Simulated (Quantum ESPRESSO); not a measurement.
# TlCrTe2: Hubbard U from linear response, part 2 of 2

Wanted: U for Cr in TlCrTe2 without fitting to experiment.

functionals named at each step; plane waves, U on orthogonalised atomic orbitals unless named otherwise, collinear spin, no spin–orbit coupling.

So far. Step 4 (PBE, q = 0 alone, QE, GBRV): U on Cr is 6.09 eV. All images of the site are shifted together here, so the value is not converged. Step 7 (PBE, q-mesh 2×2×1, QE, GBRV): U on Cr is 6.30 eV here against 6.09 eV (+3 %) in the run that differs in the way the response is sampled and in its k-mesh (PBE, q = 0 alone, QE, GBRV), at 3.4 times its CPU time (pw.x runs counted).

## 8. SCF at the computed U (PBE+U (6.3 eV, computed), QE, GBRV)

Level of this step: PBE with U = 6.3 eV on Cr d, ortho-atomic projectors, GBRV potentials (Quantum ESPRESSO).

A last run at the computed value shows what it does to the state.

Input file pw.in:

```
&control
  calculation = 'scf'
  prefix = 'pw'
  outdir = './tmp/'
  pseudo_dir = './pseudo/'
  verbosity = 'low'
/
&system
  ibrav = 0
  nat = 4
  ntyp = 3
  ecutwfc = 45
  ecutrho = 360
  nbnd = 31
  occupations = 'smearing'
  smearing = 'fd'
  degauss = 0.00367493
  nspin = 2
  starting_magnetization(1) = 0.2786
/
&electrons
  conv_thr = 1.0e-08
  electron_maxstep = 120
  mixing_beta = 0.3
  mixing_mode = 'plain'
/
ATOMIC_SPECIES
  Cr 51.9961 Cr.upf
  Tl 204.3800 Tl.upf
  Te 127.6000 Te.upf
CELL_PARAMETERS angstrom
  4.10983299 0.00000000 0.00000000
  -2.05491650 3.55921978 0.00000000
  0.00000000 0.00000000 7.94888338
ATOMIC_POSITIONS crystal
  Cr 0.00000000 0.00000000 0.50000000
  Tl 0.00000000 0.00000000 0.00000000
  Te 0.66666667 0.33333333 0.68330262
  Te 0.33333333 0.66666667 0.31669738
K_POINTS automatic
  6 6 2 0 0 0
HUBBARD {ortho-atomic}
U Cr-3d 6.3
```

Command:

```sh
$ OMP_NUM_THREADS=1 mpirun -n 4 pw.x -nk 4 -in pw.in > pw.out
```

What it wrote:

```text
[banner, memory and clock lines left out]
Program PWSCF v.7.5 starts
[...]
unit-cell volume          =     784.6603 (a.u.)^3
     number of atoms/cell      =            4
[...]
number of electrons       =        39.00
     number of Kohn-Sham states=           31
     kinetic-energy cutoff     =      45.0000  Ry
     charge density cutoff     =     360.0000  Ry
[...]
The total energy is F=E-TS. E is the sum of the following terms:
     one-electron contribution =    -165.36053321 Ry
     hartree contribution      =     101.81350429 Ry
     xc contribution           =    -113.74055931 Ry
     ewald contribution        =    -196.19706883 Ry
     Hubbard energy            =       0.15494524 Ry
     total magnetization       =     3.20 Bohr mag/cell
     absolute magnetization    =     5.19 Bohr mag/cell
     convergence has been achieved in  13 iterations
[key lines of the parts left out:]
!    total energy              =    -373.33051993 Ry
the Fermi energy is     7.7030 ev
```

Elapsed: 32 s, on 4 MPI ranks of Arm Neoverse V1, shared host; peak memory 0.89 GiB; 2.1 min of CPU time.

Numbers from this step:

```yaml
magnetization: 3.2 μB
final_state: ferromagnetic
largest_moment: 3.859 μB
```

## 9. PBE, q-mesh 2×2×1, QE, PseudoDojo

Another set of potentials brings other atomic orbitals, on which U is defined. hp.x does this by perturbation theory on a saved ground state with a vanishing U. Its pw.x runs are not shown.

The potential files are PseudoDojo's for PBE; pw.x takes the functional from them.

Input file hp.in:

```
&inputhp
  prefix = 'pw'
  outdir = './tmp/'
  nq1 = 2, nq2 = 2, nq3 = 1
  conv_thr_chi = 1.0e-06
  iverbosity = 2
/
```

Command:

```sh
$ OMP_NUM_THREADS=1 mpirun -n 4 hp.x -nk 4 -in hp.in > hp.out
```

What it wrote:

```text
Program HP v.7.5 starts
[...]
Calculation of Hubbard parameters using the HP code based on DFPT
[...]
Exchange-correlation= PBE
[...]
unit-cell volume          =      784.6603 (a.u.)^3
     number of atoms/cell      =             4
[...]
Input Hubbard parameters (in eV):
[...]
The grid of q-points ( 2, 2, 1)  (  2 q-points ) :
[...]
Calculation for q #   1 = (   0.0000000   0.0000000   0.0000000 )
[...]
Number of occupied Hubbard levels =    4.9148
     Atomic wfc used for Hubbard projectors are orthogonalized
[...]
G cutoff =  525.5872  (  84473 G-vectors)     FFT grid: ( 45, 45, 90)
[...]
Atomic wfc used for the projector on the Hubbard manifold are orthogonalized
[...]
chi:   1  -0.6310341557
[...]
chi:   1  -0.1775207326   residue:    0.0262843631
[...]
atom #  1   q point #   2   iter #   5
      chi:   1  -0.1735584607   residue:    0.0039622719
[...]
atom #  1   q point #   2   iter #   6
```

Elapsed: 12 min, on 4 MPI ranks; peak memory 0.96 GiB.

The run was stopped unfinished when the time set aside for it ran out, so what it printed is not taken as a result.

## 10. PBE, q-mesh 2×2×1, atomic projectors, QE, GBRV

The orbitals on which electrons are counted define U, so another set of projectors gives another number. hp.x does this by perturbation theory on a saved ground state with a vanishing U. Its pw.x runs are not shown.

The potential files are GBRV's for PBE; pw.x takes the functional from them.

hp.in is that of step 9.

What it wrote:

```text
Program HP v.7.5 starts
[...]
Calculation of Hubbard parameters using the HP code based on DFPT
[...]
Exchange-correlation= PBE
[...]
unit-cell volume          =      784.6603 (a.u.)^3
     number of atoms/cell      =             4
[...]
Input Hubbard parameters (in eV):
[...]
The grid of q-points ( 2, 2, 1)  (  2 q-points ) :
[...]
Calculation for q #   1 = (   0.0000000   0.0000000   0.0000000 )
[...]
G cutoff =  550.0331  (  90445 G-vectors)     FFT grid: ( 48, 48, 96)
     G cutoff =  275.0166  (  32093 G-vectors)  smooth grid: ( 36, 36, 72)
[...]
Atomic wfc used for the projector on the Hubbard manifold are NOT orthogonalized
[...]
chi:   1  -0.6624972931
[...]
chi:   1  -0.1408123957   residue:    0.0000688292
[...]
atom #  1   q point #   2   iter #  11
      chi:   1  -0.1408139942   residue:    0.0000015985
[...]
atom #  1   q point #   2   iter #  12
```

It took 7.2 min on 4 MPI ranks; peak memory 0.97 GiB.

The run was stopped unfinished when the time set aside for it ran out, so what it printed is not taken as a result.

## 11. Side by side

| run | k-mesh | state of the response | U(Cr) (eV) | largest moment at that U (μB) | CPU time |
| --- | --- | --- | --- | --- | --- |
| PBE, q = 0 alone, QE, GBRV | 5×5×2 | ferromagnetic, 3.1 μB | 6.09 | 3.83 | 10 min |
| PBE, q-mesh 2×2×1, QE, GBRV | 6×6×2 | ferromagnetic, 3.1 μB | 6.30 | 3.86 | 36 min |

## 12. Summary of results

```json
{"range of U(Cr) over these recipes": "6.09 to 6.30 eV"}
```

In words: Linear response puts U for Cr in TlCrTe2 at 6.3 eV (PBE, q-mesh 2×2×1, QE, GBRV), and the recipes tried spread from 6.1 to 6.3 eV. With q = 0 alone hp.x shifts all images of a site together, so that value is not converged; nor was the finest mesh tested against a denser one. The magnetic states on which the responses were measured: ferromagnetic, 3.1 μB; 2 starts finished among the 2 run to choose the order.

3 further runs of the session are left out of this account and of its counts and ranges: runs hit by known faults of a program or its files, repeats, responses too ill-conditioned to give a U, cells squeezed past sense, harmless faults, or fits whose shells could not be counted again from the structure.

[Logs and program files are shortened in this print: banners, set-up blocks, solver, clock and traceback lines can be left out without a mark of their own.]

[Logs are printed without paths, hosts, clocks, repeated set-up lines and the standing remarks that a program may print on its own settings, such as how far it seeks lower states.]

[Hosts, paths, dates, database ids (printed as entryN), source tags and the programs' standing remarks are cut or masked in the printed files.]

[Where a cell is said to come from a database of computed structures, the database is the Materials Project.]
